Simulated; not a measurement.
# Ge_B (−1) in a 54-atom cell of BP (F-43m)

One charge state (−1) of a substitutional impurity in BP (F-43m), run in a cell of 54 host atoms with 1 B taken out and 1 Ge put in.

Method: plane-wave PAW DFT, r2SCAN; relaxation and single points of a defect supercell at fixed charge in a uniform background.

**1. The structure**

The cell holds 54 atoms: 26 B, 27 P and 1 Ge. Its edges and angles: a = 9.623 Å, b = 9.623 Å, c = 9.623 Å, α = 60.0°, β = 60.0°, γ = 60.0°. It derives from BP (space group F-43m). Nearest the centre at fractional (0.667, 0.333, 0.667): Ge47 at 0.00 Å, P22 at 1.96 Å, P40 at 1.96 Å, P24 at 1.96 Å, P28 at 1.96 Å, B41 at 3.21 Å, B35 at 3.21 Å, B29 at 3.21 Å. The cell carries charge −1.

Coordinates:

```xyz
54
Lattice="0.0000 6.8046 6.8046 6.8046 0.0000 6.8046 6.8046 6.8046 0.0000" Properties=species:S:1:pos:R:3 pbc="T T T"
B     0.0000    0.0000    0.0000
P     3.4023    3.4023    3.4023
B     2.2682    2.2682    0.0000
P     5.6705    5.6705    3.4023
B     4.5364    4.5364    0.0000
P     7.9386    7.9386    3.4023
B     2.2682    0.0000    2.2682
P     5.6705    3.4023    5.6705
B     4.5364    2.2682    2.2682
P     7.9386    5.6705    5.6705
B     6.8046    4.5364    2.2682
P    10.2068    7.9386    5.6705
B     4.5364    0.0000    4.5364
P     7.9386    3.4023    7.9386
B     6.8046    2.2682    4.5364
P    10.2068    5.6705    7.9386
B     9.0727    4.5364    4.5364
P    12.4750    7.9386    7.9386
B     0.0000    2.2682    2.2682
P     3.4023    5.6705    5.6705
B     2.2682    4.5364    2.2682
P     5.6705    7.9386    5.6705
B     4.5364    6.8046    2.2682
P     7.9386   10.2068    5.6705
B     2.2682    2.2682    4.5364
P     5.6705    5.6705    7.9386
B     4.5364    4.5364    4.5364
P     7.9386    7.9386    7.9386
B     6.8046    6.8046    4.5364
P    10.2068   10.2068    7.9386
B     4.5364    2.2682    6.8046
P     7.9386    5.6705   10.2068
B     6.8046    4.5364    6.8046
P    10.2068    7.9386   10.2068
B     9.0727    6.8046    6.8046
P    12.4750   10.2068   10.2068
B     0.0000    4.5364    4.5364
P     3.4023    7.9386    7.9386
B     2.2682    6.8046    4.5364
P     5.6705   10.2068    7.9386
B     4.5364    9.0727    4.5364
P     7.9386   12.4750    7.9386
B     2.2682    4.5364    6.8046
P     5.6705    7.9386   10.2068
B     4.5364    6.8046    6.8046
P     7.9386   10.2068   10.2068
Ge    6.8046    9.0727    6.8046
P    10.2068   12.4750   10.2068
B     4.5364    4.5364    9.0727
P     7.9386    7.9386   12.4750
B     6.8046    6.8046    9.0727
P    10.2068   10.2068   12.4750
B     9.0727    9.0727    9.0727
P    12.4750   12.4750   12.4750
```

Screening for the image-charge correction: ε∞ = 9.31, ε0 = 9.42, computed on the host (DFPT, PBEsol, on the r2SCAN cell), and a cell off the functional's own equilibrium shifts the ionic part.

The cell's shortest repeat is 9.6 Å.

The total moment is held at 2 μB.

**2. Relaxation, r2SCAN**

Random displacements of about 0.05 Å break the site symmetry at the start, so that the relaxation can reach a distorted minimum if there is one. Forces are taken on a 2×2×2 shifted mesh. The cell holds 1 electron more than the neutral one, with a uniform background that keeps it neutral on the whole. The moment is locked at 2 μB to get this spin state; other moments, where tried, are runs of their own.

qm1_M2.relax/input.yaml

```yaml
crystal:
  lattice:
    - [0.0, 2.26818541, 2.26818541]
    - [2.26818541, 0.0, 2.26818541]
    - [2.26818541, 2.26818541, 0.0]
  atoms:
    - { symbol: B, position: [0.0, 0.0, 0.0] }
    - { symbol: P, position: [0.75, 0.75, 0.75] }
  supercell: [3, 3, 3]
  defects: [{ substitution: { at: 46, symbol: Ge } }]
total_charge: -1
basis:
  ecutwfc: 500
  xc_grid: 2
hamiltonian:
  xc: r2scan
  pseudopotentials: { kind: paw, paw: { folder: soft_1 } }
kpoints:
  mp_grid: { grid: [2, 2, 2], shift: [0.5, 0.5, 0.5] }
magnetization:
  spin_polarized: true
  initial_magnetization: 2
  spin_locking: { lock_magnetization: hard }
scf:
  occupations: { method: fixed }
  max_iter: 60
output:
  forces: true
  charged_corrections: { epsilon: 9.31, static_epsilon: 9.42 }
relax:
  f_tol: 0.02
  max_steps: 80
  random_displacement: { amplitude: 0.05, seed: 5643 }
checkpoint:
  write: "../qm1_M2.relax.run"
  compress: false
  write_wavefunctions: true
  write_every: 100000
```

Launch:

```console
dft run input.yaml --threads 4 --pin off --max-ram 7536MiB --backend cpu --events-out ev --progress --plain --runs-dir out
```

Numbers of over 12 decimals in the logs are rounded to 6 here.

The log of the run:

```text
[... repeated set-up lines and file paths are left out, and long positions are rounded to six places ...]
Warning: This run holds its total moment fixed (magnetization.spin_locking.lock_magnetization: hard) and mixes its density by anderson or broyden (scf.mixing.algorithm, typed or taken by auto). [...]
Engine: dft, aarch64-unknown-linux-gnu
Pseudopotentials: kind: paw
Pseudopotential: B, paw, valence charge 3, recommended cutoff 500 eV (meta_gga), soft_1/B.paw
Pseudopotential: P, paw, valence charge 5, recommended cutoff 500 eV (meta_gga), soft_1/P.paw
Pseudopotential: Ge, paw, valence charge 14, recommended cutoff 500 eV (meta_gga), soft_1/Ge.paw
Functional definition: r2SCAN
  parameter k0 = 0.174
  parameter k1 = 0.065
  parameter a1 = 4.9479
  exchange = r2scan_x(k0 = k0, k1 = k1, a1 = a1)
  correlation = r2scan_c
Crystal: 54 atoms, lattice volume = 630.129 Å³
Basis set: ecut = 500 eV, 16049 PW (Γ), exchange–correlation on 144×144×144 points (8 copies of the dense FFT grid, shifted against one another)
Bands: 169, of which v1, the nominal top of the filled ones, is band 114 counted from 1 (113 counted from 0)
Symmetry: 1 space group operations
k-points: 4 of 8 (time reversal used)
Non-local potential: B, projectors of the file, l = 0: 2, l = 1: 2, l = 2: 1
Non-local potential: P, projectors of the file, l = 0: 2, l = 1: 2, l = 2: 1
Non-local potential: Ge, projectors of the file, l = 0: 2, l = 1: 2, l = 2: 3, l = 3: 1
PAW form: soft (Blöchl's): semilocal exchange-correlation on the pseudo side does not see the compensation charge
PAW frozen core: B, regenerated for the run's functional (the file was generated under x = pbe(κ = 0.804, μ = 0.219515), c = pbe(β = 0.066725))
PAW frozen core: P, regenerated for the run's functional (the file was generated under x = pbe(κ = 0.804, μ = 0.219515), c = pbe(β = 0.066725))
PAW frozen core: Ge, regenerated for the run's functional (the file was generated under x = pbe(κ = 0.804, μ = 0.219515), c = pbe(β = 0.066725))
PAW one-centre angular grid: B, 302 points (default); XC on 223 of its mesh's 2233 points in the sphere
PAW one-centre angular grid: P, 302 points (default); XC on 160 Gauss nodes
PAW one-centre angular grid: Ge, 590 points (default); XC on 160 Gauss nodes
Initial density: superposition of atomic densities (chi_scale 0.1, normalization cell)
Starting moments: Σ|m| = 2 μB on 54 of 54 sites
Initial wavefunctions: pseudopotential atomic-orbital guess
Functional: x = r2scan, c = r2scan; τ floored in thin density (d = 2e-4 eV/Å³)
SCF iter   1: F=—  HF=-28885.739977 eV  |F-HF|=—  |Δ(HF+E_count)|=         —  Δρ=4.26e-2 (↑4.17e-2 ↓4.26e-2)  dr2=4.84e1  dr2_τ=1.41e0  dr2_m=6.48e-3  M=2.000 μB ∫|m|=2.000 μB  β_m=1.20  ethr=3.10e-3  ⟨swp⟩=6.2  Hψ=4909  notcnv=0  defer=398
preconditioner: auto → Resta (q_TF=auto, 2.303 Å⁻¹)  ε∞=4.5  [insulator: Δε(μ)=0.059 eV  Ē_g=11.681 eV  n_scr=136 (ndim 8)  ℏωp=21.8 eV  f_vac=0.000  ε∞_Penn≈4.5]
spin=Collinear: Resta preconditioning applied to the charge; magnetization (m = ρ↑ − ρ↓) channel mixes plain (no charge-response kernel on spin).
SCF iter   2: F=—  HF=-28879.644399 eV  |F-HF|=—  |Δ(HF+E_count)|=    6.10e0  Δρ=2.93e-2 (↑2.92e-2 ↓2.93e-2)  dr2=2.16e1  dr2_τ=4.80e-2  dr2_m=4.76e-4  M=2.000 μB ∫|m|=2.002 μB  β_m=1.20  ethr=3.10e-3  ⟨swp⟩=2.5  Hψ=2132  notcnv=0  defer=402  κ⁻¹=1.0e0(r=1)
SCF iter   3: F=—  HF=-28876.542993 eV  |F-HF|=—  |Δ(HF+E_count)|=    3.10e0  Δρ=1.06e-2 (↑1.06e-2 ↓1.06e-2)  dr2=2.56e0  dr2_τ=1.02e-2  dr2_m=3.14e-4  M=2.000 μB ∫|m|=2.012 μB  β_m=1.20  ethr=3.10e-3  ⟨swp⟩=2.9  Hψ=1926  notcnv=0  defer=411  κ⁻¹=6.4e-2(r=2)
SCF iter   4: F=—  HF=-28876.435165 eV  |F-HF|=—  |Δ(HF+E_count)|=   1.08e-1  Δρ=5.10e-3 (↑5.08e-3 ↓5.10e-3)  dr2=6.93e-1  dr2_τ=1.95e-3  dr2_m=6.49e-5  M=2.000 μB ∫|m|=2.012 μB  β_m=1.20  ethr=1.12e-3  ⟨swp⟩=3.0  Hψ=2086  notcnv=0  defer=419  κ⁻¹=7.6e-3(r=3)
SCF iter   5: F=—  HF=-28876.406574 eV  |F-HF|=—  |Δ(HF+E_count)|=   2.86e-2  Δρ=9.68e-4 (↑9.68e-4 ↓9.65e-4)  dr2=2.18e-2  dr2_τ=4.01e-4  dr2_m=1.23e-4  M=2.000 μB ∫|m|=2.009 μB  β_m=1.20  ethr=3.04e-4  ⟨swp⟩=3.4  Hψ=1887  notcnv=0  defer=422  κ⁻¹=1.4e-4(r=4)
SCF iter   6: F=—  HF=-28876.409498 eV  |F-HF|=—  |Δ(HF+E_count)|=   2.92e-3  Δρ=7.16e-4 (↑7.16e-4 ↓7.12e-4)  dr2=7.21e-3  dr2_τ=1.37e-4  dr2_m=5.12e-5  M=2.000 μB ∫|m|=2.010 μB  β_m=1.20  ethr=9.58e-6  ⟨swp⟩=3.4  Hψ=1924  notcnv=0  defer=424  κ⁻¹=1.3e-4(r=5)
SCF iter   7: F=—  HF=-28876.412263 eV  |F-HF|=—  |Δ(HF+E_count)|=   2.77e-3  Δρ=3.04e-4 (↑3.01e-4 ↓3.04e-4)  dr2=1.31e-3  dr2_τ=2.55e-5  dr2_m=6.16e-6  M=2.000 μB ∫|m|=2.010 μB  β_m=1.20  ethr=3.16e-6  ⟨swp⟩=2.4  Hψ=2295  notcnv=0  defer=424  κ⁻¹=1.7e-5(r=6)
SCF iter   8: F=—  HF=-28876.412721 eV  |F-HF|=—  |Δ(HF+E_count)|=   4.58e-4  Δρ=1.59e-4 (↑1.53e-4 ↓1.59e-4)  dr2=2.82e-4  dr2_τ=5.34e-6  dr2_m=4.82e-6  M=2.000 μB ∫|m|=2.010 μB  β_m=1.20  ethr=5.76e-7  ⟨swp⟩=2.1  Hψ=1896  notcnv=0  defer=424  κ⁻¹=1.1e-5(r=7)
SCF iter   9: F=—  HF=-28876.412956 eV  |F-HF|=—  |Δ(HF+E_count)|=   2.35e-4  Δρ=4.18e-5 (↑4.18e-5 ↓3.82e-5)  dr2=2.20e-5  dr2_τ=1.48e-7  dr2_m=4.41e-7  M=2.000 μB ∫|m|=2.010 μB  β_m=1.20  ethr=1.24e-7  ⟨swp⟩=2.4  Hψ=1883  notcnv=0  defer=424  κ⁻¹=6.8e-7(r=8)
SCF iter  10: F=—  HF=-28876.412959 eV  |F-HF|=—  |Δ(HF+E_count)|=   2.86e-6  Δρ=1.36e-5 (↑1.22e-5 ↓1.36e-5)  dr2=2.87e-6  dr2_τ=8.42e-8  dr2_m=5.25e-8  M=2.000 μB ∫|m|=2.010 μB  β_m=1.20  ethr=4.39e-9  ⟨swp⟩=5.5  Hψ=4362  notcnv=0  κ⁻¹=1.8e-7(r=8)
SCF iter  11: F=-28876.412956 eV  HF=-28876.412957 eV  |F-HF|=9.23e-7  |Δ(HF+E_count)|=   1.69e-6  Δρ=5.67e-6 (↑5.36e-6 ↓5.67e-6)  dr2=3.87e-7  dr2_τ=2.89e-8  dr2_m=1.89e-8  M=2.000 μB ∫|m|=2.010 μB  ethr=1.26e-9  ⟨swp⟩=4.0  Hψ=3285  notcnv=0
SCF 1 converged in 11 iterations: F = -28876.412956 eV  dr2 = 3.87e-7
  greatest PAW one-centre occupation: 0.998 electrons in one spin orbital (limit 2), on the Ge atom at site 46 (counted from 0), in its partial waves of l = 2
relax step   1: F+E_penalty+E_count = -28876.41295625 eV  Δ(F+E_penalty+E_count) = +0.000e0 eV  max|allowed force component| = 6.342e0 eV/Å  Δτ_max = 0.0000 Å  (11 SCF iters, dr2 threshold 1.00e-5 eV, accepted)
[... the SCF cycles and remarks between the steps are left out from here to the last step ...]
relax step   2: F+E_penalty+E_count = -28880.94472478 eV  Δ(F+E_penalty+E_count) = -4.532e0 eV  max|allowed force component| = 1.561e0 eV/Å  Δτ_max = 0.1949 Å  (8 SCF iters, dr2 threshold 1.00e-4 eV, accepted)
[...]
SCF iter   3: F=—  HF=-28881.660905 eV  |F-HF|=—  |Δ(HF+E_count)|=   5.87e-7  Δρ=1.50e-5 (↑1.50e-5 ↓1.46e-5)  dr2=7.15e-6  dr2_τ=7.69e-9  dr2_m=4.39e-9  M=2.000 μB ∫|m|=2.023 μB  β_m=1.20  ethr=6.80e-9  ⟨swp⟩=2.0  Hψ=1842  notcnv=0  defer=403  κ⁻¹=2.6e-1(r=2)
SCF iter   4: F=—  HF=-28881.660903 eV  |F-HF|=—  |Δ(HF+E_count)|=   1.04e-6  Δρ=8.32e-6 (↑3.78e-6 ↓8.32e-6)  dr2=7.46e-7  dr2_τ=3.59e-9  dr2_m=6.87e-8  M=2.000 μB ∫|m|=2.023 μB  β_m=1.20  ethr=3.14e-9  ⟨swp⟩=2.0  Hψ=1803  notcnv=0  defer=403  κ⁻¹=3.3e-2(r=3)
SCF iter   5: F=—  HF=-28881.660904 eV  |F-HF|=—  |Δ(HF+E_count)|=   7.03e-7  Δρ=2.54e-6 (↑2.54e-6 ↓2.00e-6)  dr2=9.38e-8  dr2_τ=3.21e-10  dr2_m=5.09e-9  M=2.000 μB ∫|m|=2.023 μB  β_m=1.20  ethr=4.39e-11  ⟨swp⟩=3.2  Hψ=5024  notcnv=0  κ⁻¹=4.1e-3(r=4)
SCF iter   6: F=—  HF=-28881.660904 eV  |F-HF|=—  |Δ(HF+E_count)|=   4.47e-8  Δρ=1.40e-6 (↑1.40e-6 ↓1.28e-6)  dr2=3.08e-8  dr2_τ=1.25e-10  dr2_m=1.95e-9  M=2.000 μB ∫|m|=2.023 μB  β_m=1.20  ethr=4.11e-11  ⟨swp⟩=3.5  Hψ=3176  notcnv=0  κ⁻¹=1.9e-3(r=5)
SCF iter   7: F=—  HF=-28881.660904 eV  |F-HF|=—  |Δ(HF+E_count)|=   3.17e-8  Δρ=4.56e-7 (↑4.56e-7 ↓4.32e-7)  dr2=3.69e-9  dr2_τ=1.82e-11  dr2_m=3.15e-10  M=2.000 μB ∫|m|=2.023 μB  β_m=1.20  ethr=1.35e-11  ⟨swp⟩=4.0  Hψ=3545  notcnv=0  κ⁻¹=2.2e-4(r=6)
SCF iter   8: F=-28881.660904 eV  HF=-28881.660904 eV  |F-HF|=1.38e-10  |Δ(HF+E_count)|=   4.07e-9  Δρ=2.02e-7 (↑1.89e-7 ↓2.02e-7)  dr2=9.81e-10  dr2_τ=3.95e-12  dr2_m=2.90e-11  M=2.000 μB ∫|m|=2.023 μB  ethr=1.62e-12  ⟨swp⟩=3.0  Hψ=2906  notcnv=0
SCF 9 converged in 8 iterations: F = -28881.660904 eV  dr2 = 9.81e-10
relax step   9: F+E_penalty+E_count = -28881.66090424 eV  Δ(F+E_penalty+E_count) = -1.419e-5 eV  max|allowed force component| = 4.402e-3 eV/Å  Δτ_max = 0.0006 Å  (8 SCF iters, accepted)
NSCF: frozen V_eff on 4 k-points
the band table was solved once a step of the walk had ended and its energy, with any forces and stress, was formed, with the checks that follow a solve (8204 applications of the Hamiltonian). They found nothing against the state; [...]
iter 1 solved again at ethr=1.00e-12 eV; its pass at ethr=3.10e-3 eV (dr2=9.76e-10 eV) is discarded
SCF iter   1: F=—  HF=-28881.660904 eV  |F-HF|=—  |Δ(HF+E_count)|=         —  Δρ=2.04e-7 (↑1.88e-7 ↓2.04e-7)  dr2=9.73e-10  dr2_τ=3.96e-12  dr2_m=3.03e-11  M=2.000 μB ∫|m|=2.023 μB  β_m=1.20  ethr=1.00e-12  ⟨swp⟩=2.8  Hψ=4651  notcnv=0
SCF iter   2: F=-28881.660904 eV  HF=-28881.660904 eV  |F-HF|=3.64e-12  |Δ(HF+E_count)|=  8.73e-11  Δρ=1.52e-7 (↑1.52e-7 ↓1.37e-7)  dr2=6.27e-10  dr2_τ=1.98e-12  dr2_m=5.66e-12  M=2.000 μB ∫|m|=2.023 μB  ethr=1.00e-12  ⟨swp⟩=2.0  Hψ=2171  notcnv=0
SCF 10 converged in 2 iterations: F = -28881.660904 eV  dr2 = 6.27e-10
NSCF: frozen V_eff on 4 k-points
the band table was solved once a step of the walk had ended and its energy, with any forces and stress, was formed, with the checks that follow a solve (4950 applications of the Hamiltonian). They found nothing against the state; [...]
SCF converged after 2 iterations
Stability not checked: this state was not tested for a lower state beside it, because the mixer in use, unlike msr1, does not test its closes by its own steps (another_mixer; see scf.mixing.algorithm and scf.lower_state_search)
Magnetization: 2.0000 μB (115.0000 up, 113.0000 down)
Absolute magnetization: 2.0148 μB (∫|ρ↑−ρ↓|, with the PAW one-centre terms)
Spin contamination: 0.0016 ħ² per cell (⟨S²⟩ above its minimum at these occupations)
Per-site moments (μB) at R_I (Å): [(0.010766, 0.808751), (0.00963092, 0.798480), (0.00881265, 0.808982), [... 51 left out ...]
Free energy (F): -28881.660904 eV
Harris-Foulkes:  -28881.660904 eV  (|F-HF|=3.64e-12)
Internal energy: -28881.660904 eV  (E = F + TS)
E sigma→0 (E₀):  -28881.660904 eV
Fermi energy:    11.465113 (↑ 11.831692, ↓ 9.272397) eV
--- Per-component energies (eV) ---
  E_band       = 417.880250
  E_kinetic    = 3344.041912
  E_local      = -4295.818539  (includes V_loc(G=0)·N_el)
  E_nonlocal   = 1265.730112
  E_hartree    = 1771.567058
  E_xc         = -2794.471308
  E_vxc        = -2998.144915  (∫ρ·V_xc dr)
  E_paw        = -19380.064056  (= ΣΔE_a)
  E_vpaw       = -577.699449  (= ΣTr[D̂ρ^β])
  E_aug_tail   = 0.000003  (compensation charges beyond the density's cutoff)
  E_vtau       = 136.637006  (kinetic-family band-sum trace: ∫τ·v_τ [+ j·A + Jᵃ·Aᵃ] dr)
  E_ewald      = -8788.628088
  E_core_change = -4.017999  (= ΣΔE_core)
  E_smearing   = -0.000000  (= −TS)
  E_closure    = 0.000000  (closes the sum)
  E_deformation_potential = -16.538383  (in the stress; not in F)
  Σ components = -28881.660904   (vs F -28881.660904, Δ=0.00e0)
--- Forces (eV/Å), atoms counted from 1 ---
  atom   1  B      0.00064192    -0.00011293    -0.00094369
  atom   2  P      0.00056205    -0.00169596     0.00054100
  [... 19 atoms left out ...]
  atom  22  P     -0.00026514    -0.00139660     0.00127980
  [... 1 atom left out ...]
  atom  24  P     -0.00003607    -0.00023707     0.00080273
  atom  25  B      0.00054114    -0.00119954     0.00003373
  [... 2 atoms left out ...]
  atom  28  P      0.00025895    -0.00138959     0.00210194
  atom  29  B     -0.00109514     0.00020299    -0.00100140
  [... 5 atoms left out ...]
  atom  35  B      0.00029533    -0.00123607     0.00065386
  [... 4 atoms left out ...]
  atom  40  P      0.00142367    -0.00185308    -0.00246994
  atom  41  B     -0.00092683    -0.00060438     0.00057803
  [... 3 atoms left out ...]
  atom  45  B      0.00122025    -0.00043395    -0.00017237
  [... 1 atom left out ...]
  atom  47  Ge     0.00070496     0.00440503    -0.00264964
  [... 7 atoms left out ...]
  max |Σ_I F_I| component: 7.22e-4 eV/Å
--- Charged-cell corrections in eV (Makov–Payne, q = -1.000 e, ε = 9.420) ---
  F (periodic)     = -28881.660904  (uncorrected; the corrections below are reported, never added to it)
  E_corr1          = +0.257494  (monopole, q²α_M/2εL)
  F Makov-Payne    = -28881.403410  (F + E_corr1; no measured alignment; for a localised charge, not one spread in a band: unchecked)
  no potential alignment in this run, which stands beside a crystal: run the host's input off dft write-host-input, and read the two finished runs by dft place-levels (neither reads a slab, a wire or a sheet, whose cell leaves a vacuum)
--- Band table (eV; the first three rows and the last of 8) ---
  k-point 0 ↑: bands = ["-15.7255", "-15.7220", "-15.7206", "-15.6611", [... 161 left out ...] "15.8879", "15.8915", "16.9275", "16.9311"]
  k-point 1 ↑: bands = ["-15.7255", "-15.7220", "-15.7206", "-15.6611", [... 161 left out ...] "15.8897", "15.9548", "16.0021", "16.0254"]
  [... further k-points left out ...]
--- Relaxed structure (9 steps of the walk, 9 accepted, 0 SCFs on fresh bases) ---
  F+E_penalty+E_count = -28881.66090424 eV   max|allowed force component| = 4.402e-3 eV/Å
  atoms:
    - { symbol: B, position: [0.000291, -1.9570024456023094e-6, 0.000305] }
    - { symbol: P, position: [0.250109, 0.249680, 0.249968] }
    [... 19 atoms left out ...]
    - { symbol: P, position: [0.573153, 0.239577, 0.573350] }
    [... 1 atom left out ...]
    - { symbol: P, position: [0.572916, 0.239576, 0.947396] }
    - { symbol: B, position: [0.329022, 0.333344, 0.003631] }
    [... 2 atoms left out ...]
    - { symbol: P, position: [0.573121, 0.613769, 0.573093] }
    - { symbol: B, position: [0.328790, 0.333706, 0.667219] }
    [... 5 atoms left out ...]
    - { symbol: B, position: [0.329043, 0.670076, 0.666918] }
    [... 4 atoms left out ...]
    - { symbol: P, position: [0.947364, 0.239644, 0.572960] }
    - { symbol: B, position: [0.667081, -0.004588, 0.667197] }
    [... 3 atoms left out ...]
    - { symbol: B, position: [0.667207, 0.333711, 0.328780] }
    [... 1 atom left out ...]
    - { symbol: Ge, position: [0.666947, 0.333697, 0.666653] }
    [... 7 atoms left out ...]
```

The job ended after 9.3 min (4 threads of Arm Neoverse V1, shared host; peak memory 3.7 GiB).

The steps of the relaxation:

| step | energy less that of the first step (eV) | largest force component (eV/Å) |
| --- | --- | --- |
| 1 | 0.0000 | 6.3419 |
| 2 | -4.5318 | 1.5611 |
| 3 | -5.2387 | 0.1816 |
| 4 | -5.2447 | 0.0955 |
| 5 | -5.2479 | 0.0102 |
| 6 | -5.2479 | 0.0102 |
| 7 | -5.2479 | 0.0047 |
| 8 | -5.2479 | 0.0032 |
| 9 | -5.2479 | 0.0044 |

The atoms that moved most (Å, from the sites as typed, ahead of the random displacement):

| atom | dx | dy | dz | length |
| --- | --- | --- | --- | --- |
| P24 | 0.139 | 0.139 | -0.141 | 0.242 |
| P40 | -0.140 | 0.139 | 0.140 | 0.242 |
| P28 | 0.139 | -0.138 | 0.139 | 0.240 |
| P22 | -0.138 | -0.137 | -0.139 | 0.239 |
| B53 | 0.028 | 0.007 | 0.028 | 0.040 |
| B11 | 0.008 | 0.028 | 0.027 | 0.040 |
| B43 | 0.027 | 0.027 | 0.008 | 0.039 |
| B45 | -0.027 | -0.027 | 0.007 | 0.039 |

The largest force component ends at 0.0044 eV/Å, within the tolerance of 0.02 eV/Å. The energy fell by 5.25 eV, counted from the randomly displaced start.

Neighbours of Ge47 at the end:

| atom | distance (Å) |
| --- | --- |
| P28 | 2.201 |
| P40 | 2.203 |
| P24 | 2.206 |
| P22 | 2.210 |
| B53 | 3.241 |
| B11 | 3.241 |
| B43 | 3.242 |
| B51 | 3.244 |
| B35 | 3.244 |
| B9 | 3.245 |
| B5 | 3.246 |
| B25 | 3.247 |
| B37 | 3.247 |
| B45 | 3.250 |
| B29 | 3.251 |
| B41 | 3.252 |

(Part 1 of 2 ends here.)

[Logs are printed without paths, hosts, clocks, repeated set-up lines and the standing remarks that a program may print on its own settings, such as how far it seeks lower states.]

[Hosts, paths, dates, database ids (printed as entryN), source tags and the programs' standing remarks are cut or masked in the printed files.]

[A defect's name tells the site on which it was built; relaxed atoms can leave that site.]

[For some hosts the program warned that the k-mesh of the response run may be too coarse for force constants and the static dielectric constant; such warnings are not shown here.]
